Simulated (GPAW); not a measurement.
**Energy-loss spectra of Ge at finite momentum**

What would EELS show for Ge at finite q?

Program: GPAW 26.7.0. Level of theory: DFT, LDA, plane-wave PAW (GPAW data sets), scalar-relativistic, RPA, finite momentum transfer. Results are calculated unless marked as measured.

### 1. Set-up

Symmetry: Fd-3m, No. 227, cubic system. Conventional cell: a = 5.658 Å, b = 5.658 Å, c = 5.658 Å, α = 90.00°, β = 90.00°, γ = 90.00°. Ge has 4 Ge at 2.45 Å nearest.

Structure file:

```cif
data_structure
_symmetry_space_group_name_H-M 'Fd-3m:1'
_symmetry_Int_Tables_number 227
_cell_length_a 5.6578
_cell_length_b 5.6578
_cell_length_c 5.6578
_cell_angle_alpha 90.000
_cell_angle_beta 90.000
_cell_angle_gamma 90.000
_cell_volume 181.11
loop_
_atom_site_label
_atom_site_type_symbol
_atom_site_symmetry_multiplicity
_atom_site_Wyckoff_symbol
_atom_site_fract_x
_atom_site_fract_y
_atom_site_fract_z
_atom_site_occupancy
Ge1 Ge 8 a 0.25000 0.25000 0.25000 1
```

### 2. Bands for the response

The response needs many more empty bands than the density does.

This step: DFT, LDA, plane-wave PAW (GPAW data sets), scalar-relativistic, bands at fixed density (GPAW 26.7.0).

The input, nscf.py:

```python
from ase.dft.bandgap import bandgap
from gpaw import GPAW, FermiDirac

calc = GPAW('gs.gpw').fixed_density(kpts={'size': (11, 11, 11), 'gamma': True}, nbands=45, convergence={'bands': 39},
                                    occupations=FermiDirac(0.05), txt='nscf.txt')
print('gap (eV)', bandgap(calc, output=None)[0])
print('direct gap (eV)', bandgap(calc, direct=True, output=None)[0])
print('top band over the Fermi level (eV)', min(calc.get_eigenvalues(kpt=k)[38] for k in range(len(calc.get_ibz_k_points()))) - calc.get_fermi_level())
calc.write('full.gpw', mode='all')
```

Started as:

```sh
OMP_NUM_THREADS=1 python nscf.py
```

Numbers of over 12 decimals in the logs are rounded to 6 here.

The log of the run:

```text
Diagonalizing LCAO Hamiltonian
Converting LCAO to pw mode
convergence criteria:
- Maximum integral of absolute [eigenst]ate change: 4e-08 eV^2 / valence electron
maximum number of iterations: 150

SCF iterations
|iter     |      energy | eigst |  dens |
|iter:   1||             | +4.05 |       |
|iter:   2||             | +2.62 |       |
|iter:   3||             | +1.56 |       |
[...]
|iter:  16||             | -7.09 |       |
|iter:  17||             | -7.40 |       |
|iter:  18||             | -7.80c|       |
SCF steps: 18
  __  _  _
 | _ |_)|_||  |
 |__||  | ||/\| - 26.7.0

Versions:
  Python: 3.12.14
  ASE:    3.29.0
  Numpy:  2.5.5
  Scipy:  1.18.1
  Libxc:  7.0.0

Input parameters:
  mode=PW(ecut=500.0),
  convergence={'bands': 39},
  gpts=array([21, 21, 21]),
  kpts=MonkhorstPack(size=(11, 11, 11), gamma=True),
  maxiter=150,
  nbands=45,
  occupations=Occupations(name='fermi-dirac', width=0.05, fixmagmom=False),
  parallel={},
  xc=XC(name='LDA')

--- standard output ---
gap (eV) 0.0
direct gap (eV) 0.0
top band over the Fermi level (eV) 37.978029
```

Elapsed: 2.8 min, on 1 thread of Intel Xeon at 2.50GHz (Skylake/Cascade Lake), shared host; peak memory 0.19 GiB.

### 3. Loss at finite momentum

At finite momentum transfer the loss function −Im 1/ε shows plasmons and single-particle transitions.

This step: DFT, LDA, plane-wave PAW (GPAW data sets), scalar-relativistic, RPA, finite momentum transfer (GPAW 26.7.0).

The input, eels.py:

```python
import numpy as np
from gpaw.response.df import DielectricFunction

df = DielectricFunction('full.gpw', frequencies={'type': 'nonlinear', 'domega0': 0.03, 'omega2': 8},
                        ecut=50,
                        eta=0.15,
                        nbands=39,
                        txt='df.txt')
for i, q_c in enumerate([[0.0909090909, 0.0000000000, 0.0000000000], [0.1818181818, 0.0000000000, 0.0000000000], [0.2727272727, 0.0000000000, 0.0000000000], [0.3636363636, 0.0000000000, 0.0000000000], [0.4545454545, 0.0000000000, 0.0000000000]]):
    df.get_eels_spectrum(xc='RPA', q_c=np.array(q_c), filename=f'eels_{i}.csv')
```

Started as:

```sh
OMP_NUM_THREADS=1 python eels.py
```

The log of the run:

```text
Using integrator: PointIntegrator
NonLinearFrequencyDescriptor(from 0.000 to 53.489 eV, 474 points)
Nonperiodic BCs:  [False False False]
Using integrator: PointIntegrator
NonLinearFrequencyDescriptor(from 0.000 to 53.489 eV, 474 points)
Nonperiodic BCs:  [False False False]
Using integrator: PointIntegrator

Calculating chi0 body with:
    Ground state adapter containing:
    Number of spins: 1
    Number of kpoints: 1331
    Number of irreducible kpoints: 56
    Number of completely occupied states: 1
    Number of partially occupied states: 5

    Linear response parametrization:
    q_c: [0.0909090909, 0.0, 0.0]
    Number of frequency points: 474
    Planewave cutoff: 50.0
    Number of bands: 39
    Number of planewaves: 36
    Broadening (eta): 0.15

Integrating chi0 body.

Symmetries of q_c:
    Direct symmetries (Uq -> q): 6
    Indirect symmetries (TUq -> q): 0
In total 6 allowed symmetries.

286 groups of equivalent kpoints. 78.512397% reduction.

Integral kind: spectral function
```

Wall time 2.9 min (1 thread); peak memory 0.19 GiB.

Numbers from this step:

* centre of weight of the strongest loss peak in the window: 16.82 eV

The momentum lies along (-0.58, 0.58, 0.58); sum at mesh points, not converged in k. Table of loss function −Im 1/ε(q,E) by energy loss; read off at these points:

| energy loss (eV) | q = 0.17 Å⁻¹ | q = 0.35 Å⁻¹ | q = 0.52 Å⁻¹ | q = 0.70 Å⁻¹ | q = 0.87 Å⁻¹ |
| --- | --- | --- | --- | --- | --- |
| 0.0 | 0 | 0 | 0 | 0 | 0 |
| 1.0 | 0.00787 | 0.00388 | 0.00591 | 0.00339 | 0.00250 |
| 2.0 | 0.0198 | 0.00874 | 0.00739 | 0.00708 | 0.00631 |
| 3.0 | 0.0499 | 0.0328 | 0.0216 | 0.0203 | 0.0187 |
| 4.0 | 0.0403 | 0.0470 | 0.0462 | 0.0423 | 0.0383 |
| 5.0 | 0.0806 | 0.0777 | 0.0665 | 0.0559 | 0.0741 |
| 6.0 | 0.0963 | 0.0675 | 0.0840 | 0.0873 | 0.0943 |
| 7.0 | 0.125 | 0.136 | 0.127 | 0.114 | 0.0987 |
| 8.0 | 0.211 | 0.178 | 0.149 | 0.148 | 0.150 |
| 9.0 | 0.244 | 0.239 | 0.232 | 0.193 | 0.162 |
| 10.0 | 0.300 | 0.322 | 0.279 | 0.247 | 0.210 |
| 11.0 | 0.406 | 0.351 | 0.344 | 0.349 | 0.296 |
| 12.0 | 0.616 | 0.540 | 0.457 | 0.373 | 0.282 |
| 13.0 | 0.908 | 0.767 | 0.633 | 0.537 | 0.388 |
| 14.0 | 1.57 | 1.23 | 0.889 | 0.669 | 0.542 |
| 15.0 | 2.64 | 2.04 | 1.37 | 1.00 | 0.754 |
| 16.0 | 3.10 | 2.80 | 2.09 | 1.39 | 1.23 |
| 17.0 | 3.75 | 3.51 | 2.92 | 2.19 | 1.52 |
| 17.2 | 3.78 | 3.49 | 3.24 | 2.30 | 1.48 |
| 17.5 | 3.38 | 3.94 | 4.19 | 2.67 | 1.48 |
| 17.6 | 3.37 | 4.12 | 4.16 | 2.71 | 1.51 |
| 18.0 | 3.00 | 3.52 | 3.38 | 2.91 | 1.74 |
| 19.0 | 1.95 | 2.10 | 2.40 | 2.48 | 2.04 |
| 20.0 | 0.973 | 1.12 | 1.60 | 2.15 | 2.19 |
| 21.0 | 0.646 | 0.842 | 1.03 | 1.48 | 2.02 |
| 22.0 | 0.489 | 0.554 | 0.758 | 1.10 | 1.77 |
| 23.0 | 0.369 | 0.457 | 0.558 | 0.834 | 1.40 |
| 24.0 | 0.298 | 0.342 | 0.403 | 0.584 | 0.768 |
| 25.0 | 0.228 | 0.243 | 0.304 | 0.374 | 0.440 |
| 26.0 | 0.160 | 0.177 | 0.217 | 0.251 | 0.315 |
| 27.0 | 0.116 | 0.129 | 0.129 | 0.147 | 0.191 |
| 28.0 | 0.0964 | 0.106 | 0.105 | 0.113 | 0.141 |
| 29.0 | 0.0791 | 0.0777 | 0.0784 | 0.0916 | 0.123 |
| 30.0 | 0.0574 | 0.0615 | 0.0640 | 0.0769 | 0.0974 |
| 31.0 | 0.0493 | 0.0458 | 0.0496 | 0.0529 | 0.0655 |
| 32.0 | 0.0397 | 0.0379 | 0.0383 | 0.0449 | 0.0566 |
| 33.0 | 0.0280 | 0.0290 | 0.0319 | 0.0351 | 0.0433 |
| 34.0 | 0.0260 | 0.0247 | 0.0257 | 0.0287 | 0.0354 |
| 35.0 | 0.0221 | 0.0215 | 0.0219 | 0.0251 | 0.0286 |
| 36.0 | 0.0209 | 0.0198 | 0.0209 | 0.0221 | 0.0279 |

The loss function −Im 1/ε(q,E) (q = 0.17 Å⁻¹) has its highest peak at 17.2 eV.

### 4. Outcome

```yaml
centre_of_weight_of_the_strongest_loss_peak_in_the_window: 16.8 eV
```

In words: At q = 0.17 Å⁻¹ the loss function has distinct maxima near 15.3 eV and 17.1 eV. Loss at finite momentum: the centre of weight of the main loss peak, taken over the points above half height, moves from 16.8 eV at q = 0.17 Å⁻¹ to 19.9 eV at 0.87 Å⁻¹. Heights and fine structure depend on the k-mesh and the broadening typed. The window ends at 36 eV, and stronger loss can lie above it. 

[Machine, clock and banner lines and Python warnings are left out of the logs.]

[Logs are printed without paths, hosts, clocks, repeated set-up lines and the standing remarks that a program may print on its own settings, such as how far it seeks lower states.]

[Hosts, paths, dates, database ids (printed as entryN), source tags and the programs' standing remarks are cut or masked in the printed files.]
